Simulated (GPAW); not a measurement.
# Core-hole calculation of the F K edge in KAgF3 (Cmmm), part 2 of 3

Aim: the dependence of the F K near-edge features of KAgF3 (Cmmm) on volume.

GPAW 26.7.0; X-ray absorption from dipole matrix elements to empty bands, plane-wave PAW PBE.

So far. Step 2 (Ground state of the crystal): The mesh shows no gap, so the system is treated as a metal and the core electron is put at the Fermi level (neutral cell).

**4. Spectrum with XCH, F atom 3**

The holes are 6.1 Å apart. In GPAW the data set carries the hole's charge, so charge=0 means a charged cell and charge=-1 a neutral one. The excited electron is kept in the cell, where it fills the lowest empty states and screens the hole. After the field has converged, empty bands are computed with the density fixed and the dipole matrix elements are summed.

The absorber has 2 Ag at 2.08 Å (linear, site symmetry mmm).

The input, xas.py:

```python
import numpy as np
from ase import Atoms
from ase.parallel import parprint, paropen
from gpaw import GPAW, PW, FermiDirac, Mixer, MixerDif, setup_paths
from gpaw.test import gen
setup_paths.insert(0, '.')
gen('F', name='fch1s', xcname='PBE', corehole=(1, 0, 1), write_xml=True)
from gpaw.mpi import world
world.barrier()

atoms = Atoms('Ag2K2F6',
    cell=[[3.093, -3.135, 4.15],
     [3.093, 3.135, 4.15],
     [-3.093, -3.135, 4.15]],
    scaled_positions=[[0.5, 0, 0.5],
     [0.5, 0.5, 0],
     [0, 0.25, 0.25],
     [0, 0.75, 0.75],
     [0.5, 0.25, 0.75],
     [0.5, 0.75, 0.25],
     [0, 0.25, 0.75],
     [0, 0.75, 0.25],
     [0.5, 0.75, 0.75],
     [0.5, 0.25, 0.25]],
    pbc=True)
atoms.calc = calc = GPAW(legacy_gpaw=True, mode=PW(500, force_complex_dtype=True), xc='PBE', setups={4: 'fch1s'},
    kpts={'size': (4, 4, 4), 'gamma': True}, occupations=FermiDirac(0.1),
    charge=-1, mixer=Mixer(0.1, 5, 50), maxiter=150,
    convergence={'density': 0.0001, 'eigenstates': 1e-6}, txt='scf.txt')
energy = atoms.get_potential_energy() + calc.get_reference_energy()
ef = calc.get_fermi_level()
out = dict(energy=energy, fermi=ef, forces=atoms.get_forces().tolist())
parprint(f'all-electron energy {energy:.4f} eV, Fermi level {ef:.4f} eV')
ev = np.array([[calc.get_eigenvalues(k, s) for k in range(len(calc.get_ibz_k_points()))] for s in range(calc.get_number_of_spins())])
out['homo'], out['lumo'], out['counts'] = ev[ev < ef].max(), ev[ev > ef].min(), sorted(set((ev < ef).sum((0, 2)).tolist()))
out['filled'] = (ev[:, 0] < ef).sum(1).tolist()

from ase.units import Ha
from gpaw.xas import dipole_matrix_elements
nb = int(calc.get_number_of_electrons() / 2) + 99
top, nb = nb, nb + 8 + nb // 12
nscf = calc.fixed_density(kpts={'size': (5, 5, 5), 'gamma': True}, nbands=nb,
    convergence={'bands': top, 'eigenstates': 5e-3}, maxiter=60, txt='nscf.txt')
cell = atoms.cell.array
ops = [cell.T @ U.T @ np.linalg.inv(cell.T) for U in nscf.wfs.kd.symmetry.op_scc]
E = np.arange(-6, 34, 0.1)
fwhm = np.interp(E, [4, 25], [0.9, 3.5])
Y, X, zero, highest = 0, 0, 1e9, 1e9
for spin in range(nscf.get_number_of_spins()):
    wfs = nscf.wfs
    mine = wfs.bd.get_slice()  # this rank's bands
    A = dipole_matrix_elements(wfs.setups[4])
    eps = np.zeros((wfs.kd.nibzkpts, nb))
    d = np.zeros((3, A.shape[1], wfs.kd.nibzkpts, nb), complex)
    for kpt in wfs.kpt_u:
        if kpt.s == spin and 4 in kpt.P_ani:
            eps[kpt.k, mine] = kpt.eps_n * Ha
            d[:, :, kpt.k, mine] = (kpt.weight * wfs.nspins / 2) ** 0.5 * np.inner(A, kpt.P_ani[4])
    world.sum(eps)
    world.sum(d)
    T = np.einsum('amkn,bmkn->abkn', d, d.conj()).real
    T = sum(np.einsum('ai,ijkn,bj->abkn', R, T, R) for R in ops) / len(ops)
    empty = eps > ef
    zero, highest = min(zero, eps[empty].min()), min(highest, eps[:, top - 1].min())
    lines = [(eps, T, empty)] if spin == 0 else lines + [(eps, T, empty)]
for eps, T, empty in lines:
    f = np.einsum('aakn->akn', T).reshape(3, -1)
    x = eps.ravel() - zero
    w = np.interp(x, E, fwhm) / 2.35482
    g = np.exp(-0.5 * ((E[:, None] - x) / w) ** 2) / (w * (2 * np.pi) ** 0.5)
    Y = Y + (f * empty.ravel()) @ g.T
    X = X + (f * ~empty.ravel()) @ g.T
out.update(E=E.round(2).tolist(), xas=Y.tolist(), xes=X.tolist(), zero=zero, valid=highest - zero, nk=len(eps), nb=nb)
for i in range(0, len(E), 10):
    parprint(f'{E[i]:7.2f}', *(f'{v:10.3e}' for v in Y[:, i]))
import json
with paropen('out.json', 'w') as f:
    json.dump(out, f)
```

Command:

```sh
> OMP_NUM_THREADS=1 mpirun -n 4 gpaw python xas.py
```

Numbers of over 12 decimals in the logs are rounded to 6 here.

The program printed:

```text
Input parameters:
  charge: -1
  convergence: {density: 0.0001,
                eigenstates: 1e-06}
  kpts: {gamma: True,
         size: (4, 4, 4)}
  maxiter: 150
  mixer: {backend: pulay,
          beta: 0.1,
          method: separate,
          nmaxold: 5,
          weight: 50}
  mode: {ecut: 500.0,
         force_complex_dtype: True,
         name: pw}
  occupations: {fixmagmom: False,
                name: fermi-dirac,
                width: 0.1}
  setups: {4: fch1s}
  xc: PBE

Initialize ...

[... PAW data sets ...]

Reference energy: -337536.599044  # eV

Spin-paired calculation

[... convergence settings ...]
Symmetries present (total): 4
  [... symmetry matrices ...]

64 k-points: 4 x 4 x 4 Monkhorst-Pack grid + [1/8,1/8,1/8]
18 k-points in the irreducible part of the Brillouin zone
       k-points in crystal coordinates                weights
   0:     0.00000000    0.00000000    0.00000000          1/64
   1:     0.25000000   -0.25000000   -0.25000000          2/64
   2:     0.25000000   -0.25000000    0.25000000          2/64
   3:     0.25000000    0.00000000    0.00000000          4/64
   4:     0.25000000    0.00000000    0.25000000          4/64
   5:     0.25000000    0.25000000   -0.25000000          2/64
   6:     0.25000000    0.25000000    0.00000000          4/64
   7:     0.25000000    0.25000000    0.25000000          2/64
   8:     0.50000000    0.00000000    0.00000000          2/64
   9:     0.50000000    0.00000000    0.25000000          8/64
          ...
  17:     0.50000000    0.50000000    0.50000000          1/64

Wave functions: Plane wave expansion
  Cutoff energy: 500.000 eV
  Number of coefficients (min, max): 4047, 4112
  Pulay-stress correction: 0.000000 eV/Ang^3 (de/decut=0.000000)
  Using FFTW library
  Wavefunction extrapolation:
    Improved wavefunction reuse through dual PAW basis

Occupation numbers: Fermi-Dirac:
  width: 0.1000  # eV

Eigensolver
   Davidson(niter=2)

Densities:
  Coarse grid: 32*32*32 grid
  Fine grid: 64*64*64 grid
  Total Charge: 0.000000

Density mixing:
  Method: separate
  Backend: pulay
  Linear mixing parameter: 0.1
  old densities: 5
  Width of damping distribution: 1.1
  Damping of long wavelength oscillations: 50

[... Hamiltonian set-up ...]
Number of atoms: 10
Number of atomic orbitals: 58
Number of bands in calculation: 58
Number of valence electrons: 95
Bands to converge: occupied

... initialized

Initializing position-dependent things.

Density initialized from atomic densities
Creating initial wave functions:
  58 bands from LCAO basis set

               F

             K      F

           F     F
                    Ag
        F      F
           Ag
             K

Atomic positions and initial magnetic moments

Positions:
   0 Ag     0.000000   -3.135000    4.150000    ( 0.0000,  0.0000,  0.0000)
   1 Ag     3.093000    0.000000    4.150000    ( 0.0000,  0.0000,  0.0000)
   2 K      0.000000    0.000000    2.075000    ( 0.0000,  0.0000,  0.0000)
   3 K      0.000000    0.000000    6.225000    ( 0.0000,  0.0000,  0.0000)
   4 F      0.000000   -3.135000    6.225000    ( 0.0000,  0.0000,  0.0000)
   5 F      3.093000    0.000000    6.225000    ( 0.0000,  0.0000,  0.0000)
   6 F     -1.546500   -1.567500    4.150000    ( 0.0000,  0.0000,  0.0000)
   7 F      1.546500    1.567500    4.150000    ( 0.0000,  0.0000,  0.0000)
   8 F      1.546500   -1.567500    8.300000    ( 0.0000,  0.0000,  0.0000)
   9 F      1.546500   -1.567500    4.150000    ( 0.0000,  0.0000,  0.0000)

Unit cell:
           periodic     x           y           z      points  spacing
  1. axis:    yes    3.093000   -3.135000    4.150000    32     0.1376
  2. axis:    yes    3.093000    3.135000    4.150000    32     0.1563
  3. axis:    yes   -3.093000   -3.135000    4.150000    32     0.1550

  Lengths:   6.051229   6.051229   6.051229
  Angles:   93.401145  61.479032  62.406639

Effective grid spacing dv^(1/3) = 0.1700

iter:   1   -57.067686
iter:   2   -55.324143   -1.44  -1.38
iter:   3   -53.119089   -1.15  -1.45
iter:   4   -52.858480   -1.85  -1.59
iter:   5   -52.863767   -2.11  -1.76
iter:   6   -52.808103   -2.73  -2.21
iter:   7   -52.807575   -3.42  -2.56
iter:   8   -52.807378c  -4.23  -2.87
iter:   9   -52.805083c  -3.81  -3.11
iter:  10   -52.805125c  -5.49  -3.51
iter:  11   -52.805228c  -5.36  -3.56
iter:  12   -52.805132c  -5.16  -3.71
iter:  13   -52.805134c  -6.66c -3.71
iter:  14   -52.805122c  -6.26c -3.66
iter:  15   -52.805133c  -5.93  -3.82
iter:  16   -52.805118c  -6.08c -4.02c

Converged after 16 iterations.

Dipole moment: (-0.771144, -0.781615, -0.001757) |e|*Ang

Energy contributions relative to reference atoms: (reference = -337536.599044)

Kinetic:       +106.899409
Potential:     -103.304751
External:        +0.000000
XC:             -56.412085
Entropy (-ST):   -0.115979
Local:           +0.070298
SIC:             +0.000000
--------------------------
Free energy:    -52.863108
Extrapolated:   -52.805118

Showing only first 2 kpts
 Kpt  Band  Eigenvalues  Occupancy
  0    45      1.65263    2.00000
  0    46      3.65713    0.16133
  0    47      3.81449    0.03573
  0    48      5.06775    0.00000

  1    45      1.60802    2.00000
  1    46      2.74454    1.99752
  1    47      3.31681    1.45017
[...]
Fermi level: 3.41379

No gap
No difference between direct/indirect transitions

Forces in eV/Ang:
  0 Ag    0.00000    0.00000   -2.34957
  1 Ag    0.00000    0.00000    2.34957
  2 K     0.00000    0.00000   -0.00000
  3 K     0.00000    0.00000    0.00000
  4 F     0.00000    0.00000    0.00000
  5 F     0.00000    0.00000   -0.00000
  6 F     0.00000   -0.00000   -0.00000
  7 F    -0.00000    0.00000   -0.00000
  8 F     0.00000    0.00000   -0.00000
  9 F    -0.00000   -0.00000   -0.00000
Scalar-relativistic atomic PBE calculation for F (Fluorine, Z=9)
Core hole in 1s state (1s occupation: 1.0)
300 radial gridpoints.
|------------------------------------------------|
|------------------------------------------------|
[... the atom generator's iteration count ...]

Energy contributions:
-------------------------
Kinetic:      +73.588488
XC:            -7.935782
Potential:   -139.373169
-------------------------
Total:        -73.720463

state      eigenvalue         ekin         rmax
-----------------------------------------------
1s^1.0 :   -27.692732    39.310127        0.112
2s^2.0 :    -1.892673     5.152084        0.708
2p^5.0 :    -1.207400     4.794839        0.607
-----------------------------------------------
(units: Bohr and Hartree)

Generating PAW setup
Kinetic energy of the core from tauc = 39.350845
Cutoffs:
rc(s)=1.200
rc(p)=1.200
rc(d)=1.200
rc(vbar)=1.080
rc(comp)=1.200
rc(nct)=1.200

Kinetic energy of the core states: 39.310127
Charge: 1.0
Core electrons: 1.0
Valence electrons: 7.0
Pseudo-core charge: 0.000097
Shape function alpha=6.944
Pseudo-electron charge 5.400158
state    eigenvalue         norm
--------------------------------
2s(2) :    -1.892673     1.038845
*s    :    -0.892673
2p(5) :    -1.207400     0.664474
*p    :    -0.207400
*d    :     0.000000
--------------------------------

Diagonalizing with gridspacing h=0.050

state   all-electron     PAW
-------------------------------
2s:      -1.892673    -1.894840
2p:      -1.207400    -1.210195
*d:                   -0.059772
*f:                   -0.013415
-------------------------------
all-electron energy -337589.4042 eV, Fermi level 3.4138 eV
[...]
31.00  3.133e-05  3.228e-05  6.251e-05
  32.00  3.010e-05  3.025e-05  6.312e-05
  33.00  3.041e-05  2.991e-05  5.376e-05
```

Run time: 98 s. Hardware: 4 MPI ranks of Arm Neoverse V1, shared host; peak memory 0.42 GiB; 6.5 min of CPU time.

The F K spectrum, F atom 3, excited-electron core hole (neutral cell) (energy from the lowest empty level; intensity scaled to a mean of 1 over the first 20 eV; polarised curves are means over the symmetry-equivalent atoms):

| E (eV) | isotropic | ε ∥ x | ε ∥ y | ε ∥ z |
| --- | --- | --- | --- | --- |
| -2.0 | 0.00 | 0.00 | 0.00 | 0.00 |
| -1.4 | 0.00 | 0.00 | 0.00 | 0.00 |
| -0.8 | 0.05 | 0.00 | 0.00 | 0.15 |
| -0.2 | 0.47 | 0.00 | 0.00 | 1.39 |
| 0.4 | 0.43 | 0.00 | 0.00 | 1.28 |
| 1.0 | 0.04 | 0.00 | 0.00 | 0.12 |
| 1.6 | 0.01 | 0.01 | 0.01 | 0.02 |
| 2.2 | 0.05 | 0.03 | 0.03 | 0.08 |
| 2.8 | 0.15 | 0.09 | 0.08 | 0.28 |
| 3.4 | 0.24 | 0.13 | 0.12 | 0.48 |
| 4.0 | 0.56 | 0.24 | 0.24 | 1.20 |
| 4.6 | 1.10 | 0.45 | 0.45 | 2.40 |
| 5.2 | 1.62 | 1.02 | 1.03 | 2.80 |
| 5.8 | 2.01 | 2.06 | 2.10 | 1.87 |
| 6.4 | 2.19 | 2.63 | 2.65 | 1.28 |
| 7.0 | 1.91 | 2.24 | 2.14 | 1.34 |
| 7.6 | 1.64 | 1.52 | 1.39 | 2.02 |
| 8.2 | 1.53 | 1.08 | 1.03 | 2.49 |
| 8.8 | 1.46 | 1.01 | 0.99 | 2.38 |
| 9.4 | 1.33 | 1.11 | 1.08 | 1.81 |
| 10.0 | 1.11 | 1.09 | 1.07 | 1.17 |
| 10.6 | 0.95 | 0.95 | 0.95 | 0.94 |
| 11.2 | 0.94 | 0.81 | 0.81 | 1.18 |
| 11.8 | 0.92 | 0.64 | 0.62 | 1.49 |
| 12.4 | 0.80 | 0.45 | 0.45 | 1.49 |
| 13.0 | 0.63 | 0.35 | 0.37 | 1.19 |
| 13.6 | 0.52 | 0.34 | 0.38 | 0.84 |
| 14.2 | 0.51 | 0.44 | 0.50 | 0.61 |
| 14.8 | 0.65 | 0.68 | 0.78 | 0.48 |
| 15.4 | 0.90 | 1.09 | 1.22 | 0.40 |
| 16.0 | 1.21 | 1.55 | 1.70 | 0.39 |
| 16.6 | 1.46 | 1.92 | 2.03 | 0.43 |
| 17.2 | 1.56 | 2.08 | 2.10 | 0.50 |
| 17.8 | 1.49 | 1.99 | 1.92 | 0.57 |
| 18.4 | 1.29 | 1.70 | 1.57 | 0.60 |
| 19.0 | 1.04 | 1.33 | 1.20 | 0.58 |
| 19.6 | 0.81 | 1.00 | 0.91 | 0.52 |
| 20.2 | 0.66 | 0.79 | 0.74 | 0.46 |
| 20.8 | 0.60 | 0.70 | 0.67 | 0.42 |
| 21.4 | 0.61 | 0.71 | 0.69 | 0.44 |
| 22.0 | 0.70 | 0.79 | 0.78 | 0.53 |
| 22.6 | 0.83 | 0.92 | 0.90 | 0.66 |
| 23.2 | 0.98 | 1.08 | 1.04 | 0.83 |
| 23.8 | 1.14 | 1.24 | 1.19 | 1.00 |
| 24.4 | 1.29 | 1.39 | 1.33 | 1.15 |
| 25.0 | 1.40 | 1.50 | 1.45 | 1.26 |
| 25.6 | 1.47 | 1.56 | 1.53 | 1.32 |
| 26.2 | 1.48 | 1.56 | 1.56 | 1.33 |
| 26.8 | 1.47 | 1.53 | 1.57 | 1.30 |
| 27.4 | 1.45 | 1.49 | 1.57 | 1.29 |
| 28.0 | 1.45 | 1.45 | 1.56 | 1.34 |
| 28.6 | 1.47 | 1.41 | 1.53 | 1.47 |
| 29.2 | 1.51 | 1.37 | 1.49 | 1.68 |
| 29.8 | 1.56 | 1.33 | 1.41 | 1.94 |
| 30.4 | 1.60 | 1.27 | 1.33 | 2.21 |
| 31.0 | 1.62 | 1.21 | 1.25 | 2.41 |
| 31.6 | 1.61 | 1.17 | 1.19 | 2.48 |

Main maxima below 24 eV (height): 0.1 eV (0.60), 6.3 eV (2.20) and 17.3 eV (1.56). A K edge sees empty p states on the absorber.

The total-energy difference is 691.78 eV. One term is added: -9.97 eV, since the hole is spin-paired here and a spin-polarised one costs that much less in the free atom (computed apart). The photon energy is then 681.81 eV. The functional leaves an error of a few eV in such absolute values.

**5. Reference energy of the supercell**

The cell changes for the next run, so it gets a reference energy of its own.

The cell differs from the one that the last finished run ended in (a 6.051 → 5.864 Å, b 6.051 → 5.864 Å, c 6.051 → 5.864 Å).

The input, scf.py:

```python
import numpy as np
from ase import Atoms
from ase.parallel import parprint, paropen
from gpaw import GPAW, PW, FermiDirac, Mixer, MixerDif, setup_paths
from gpaw.test import gen
setup_paths.insert(0, '.')
gen('F', name='nch1s', xcname='PBE', corehole=(1, 0, 0), write_xml=True)
from gpaw.mpi import world
world.barrier()

atoms = Atoms('Ag2K2F6',
    cell=[[2.99727817, -3.03797836, 4.02156625],
     [2.99727817, 3.03797836, 4.02156625],
     [-2.99727817, -3.03797836, 4.02156625]],
    scaled_positions=[[0.5, 0, 0.5],
     [0.5, 0.5, 0],
     [0, 0.25, 0.25],
     [0, 0.75, 0.75],
     [0.5, 0.25, 0.75],
     [0.5, 0.75, 0.25],
     [0, 0.25, 0.75],
     [0, 0.75, 0.25],
     [0.5, 0.75, 0.75],
     [0.5, 0.25, 0.25]],
    pbc=True)
atoms.calc = calc = GPAW(legacy_gpaw=True, mode=PW(500, force_complex_dtype=True), xc='PBE', setups={4: 'nch1s'},
    kpts={'size': (4, 4, 4), 'gamma': True}, occupations=FermiDirac(0.1),
    charge=0, mixer=Mixer(0.1, 5, 50), maxiter=150,
    convergence={'density': 0.0001, 'eigenstates': 1e-6}, txt='scf.txt')
energy = atoms.get_potential_energy() + calc.get_reference_energy()
ef = calc.get_fermi_level()
out = dict(energy=energy, fermi=ef, forces=atoms.get_forces().tolist())
parprint(f'all-electron energy {energy:.4f} eV, Fermi level {ef:.4f} eV')
ev = np.array([[calc.get_eigenvalues(k, s) for k in range(len(calc.get_ibz_k_points()))] for s in range(calc.get_number_of_spins())])
out['homo'], out['lumo'], out['counts'] = ev[ev < ef].max(), ev[ev > ef].min(), sorted(set((ev < ef).sum((0, 2)).tolist()))
out['filled'] = (ev[:, 0] < ef).sum(1).tolist()
import json
with paropen('out.json', 'w') as f:
    json.dump(out, f)
```

Command:

```sh
> OMP_NUM_THREADS=1 mpirun -n 4 gpaw python scf.py
```

The program printed:

```text
Input parameters:
  convergence: {density: 0.0001,
                eigenstates: 1e-06}
  kpts: {gamma: True,
         size: (4, 4, 4)}
  maxiter: 150
  mixer: {backend: pulay,
          beta: 0.1,
          method: separate,
          nmaxold: 5,
          weight: 50}
  mode: {ecut: 500.0,
         force_complex_dtype: True,
         name: pw}
  occupations: {fixmagmom: False,
                name: fermi-dirac,
[...]
2s(2) :    -1.098729     1.064204
*s    :    -0.098729
2p(5) :    -0.408283     0.779362
*p    :     0.591717
*d    :     0.000000
--------------------------------

Diagonalizing with gridspacing h=0.050

state   all-electron     PAW
-------------------------------
2s:      -1.098729    -1.100423
2p:      -0.408283    -0.410405
*d:                    0.052031
*f:                    0.079032
-------------------------------
all-electron energy -338280.4833 eV, Fermi level 3.7203 eV
[key lines of the parts left out:]
Converged after 13 iterations.
Dipole moment: (0.000000, 0.000000, 0.000000) |e|*Ang
Free energy:    -35.875086
Fermi level: 3.72033
```

Elapsed: 25 s, on 4 MPI ranks; peak memory 0.27 GiB; 1.7 min of CPU time.

Reference energy: -338280.483 eV with the cores included.

**6. Spectrum with XCH, F atom 3**

Shorter bonds are expected to push antibonding states and scattering resonances up, and longer ones down; the cell is scaled to test that.

Changed against the first core-hole run: volume scale from 1 to 0.91.

xas.py: that of step 4 with these lines changed.

```diff
@@ -11,5 +11,5 @@
 atoms = Atoms('Ag2K2F6',
-    cell=[[3.093, -3.135, 4.15],
-     [3.093, 3.135, 4.15],
-     [-3.093, -3.135, 4.15]],
+    cell=[[2.99727817, -3.03797836, 4.02156625],
+     [2.99727817, 3.03797836, 4.02156625],
+     [-2.99727817, -3.03797836, 4.02156625]],
     scaled_positions=[[0.5, 0, 0.5],
@@ -39,3 +39,3 @@
 from gpaw.xas import dipole_matrix_elements
-nb = int(calc.get_number_of_electrons() / 2) + 99
+nb = int(calc.get_number_of_electrons() / 2) + 90
 top, nb = nb, nb + 8 + nb // 12
```

Command:

```sh
> OMP_NUM_THREADS=1 mpirun -n 4 gpaw python xas.py
```

The program printed:

```text
Input parameters:
  charge: -1
  convergence: {density: 0.0001,
                eigenstates: 1e-06}
  kpts: {gamma: True,
         size: (4, 4, 4)}
  maxiter: 150
  mixer: {backend: pulay,
          beta: 0.1,
          method: separate,
          nmaxold: 5,
          weight: 50}
  mode: {ecut: 500.0,
         force_complex_dtype: True,
         name: pw}
  occupations: {fixmagmom: False,
[...]
*p    :    -0.207400
*d    :     0.000000
--------------------------------

Diagonalizing with gridspacing h=0.050

state   all-electron     PAW
-------------------------------
2s:      -1.892673    -1.894840
2p:      -1.207400    -1.210195
*d:                   -0.059772
*f:                   -0.013415
-------------------------------
all-electron energy -337587.9767 eV, Fermi level 4.7544 eV
[...]
32.00  3.184e-05  3.336e-05  5.912e-05
  33.00  3.022e-05  3.086e-05  6.437e-05
[key lines of the parts left out:]
Converged after 14 iterations.
Dipole moment: (-0.733438, -0.743398, -0.001728) |e|*Ang
Free energy:    -51.433543
Fermi level: 4.75436
```

It took 85 s on 4 MPI ranks; peak memory 0.4 GiB.

| E (eV) | first run | this run |
| --- | --- | --- |
| -2.0 | 0.00 | 0.00 |
| -1.0 | 0.01 | 0.01 |
| 0.0 | 0.59 | 0.65 |
| 1.0 | 0.04 | 0.05 |
| 2.0 | 0.03 | 0.04 |
| 3.0 | 0.19 | 0.20 |
| 4.0 | 0.56 | 0.58 |
| 5.0 | 1.47 | 1.67 |
| 6.0 | 2.13 | 2.28 |
| 7.0 | 1.91 | 1.56 |
| 8.0 | 1.56 | 1.46 |
| 9.0 | 1.43 | 1.63 |
| 10.0 | 1.11 | 1.25 |
| 11.0 | 0.93 | 0.94 |
| 12.0 | 0.89 | 0.88 |
| 13.0 | 0.63 | 0.63 |
| 14.0 | 0.50 | 0.48 |
| 15.0 | 0.72 | 0.62 |
| 16.0 | 1.21 | 1.01 |
| 17.0 | 1.54 | 1.37 |
| 18.0 | 1.44 | 1.42 |
| 19.0 | 1.04 | 1.16 |
| 20.0 | 0.70 | 0.81 |
| 21.0 | 0.59 | 0.59 |
| 22.0 | 0.70 | 0.55 |
| 23.0 | 0.93 | 0.69 |
| 24.0 | 1.20 | 0.91 |
| 25.0 | 1.40 | 1.17 |
| 26.0 | 1.48 | 1.37 |
| 27.0 | 1.46 | 1.44 |
| 28.0 | 1.45 | 1.40 |
| 29.0 | 1.50 | 1.36 |
| 30.0 | 1.58 | 1.39 |
| 31.0 | 1.62 | 1.46 |
| 32.0 | 1.59 | 1.53 |

Against the first run the r.m.s. difference is 13 %. The highest intensity below 16 eV goes from 6.3 eV (2.20) to 5.9 eV (2.30).

The photon energy of the zero moves by +0.72 eV.

(Part 2 of 3 ends here.)

[Banner, clock and machine lines of the logs are left out without a mark of their own.]

[Logs are printed without paths, hosts, clocks, repeated set-up lines and the standing remarks that a program may print on its own settings, such as how far it seeks lower states.]

[Hosts, paths, dates, database ids (printed as entryN), source tags and the programs' standing remarks are cut or masked in the printed files.]

[Lists of maxima count a maximum above −3 eV only where it reaches 4 % of the highest in the window and stands out from its surroundings by 2 % of it (1.5 % where it reaches 55 %); shoulders and weaker maxima are passed over, and of the rest the first, up to two pre-edge ones and the few strongest are named.]
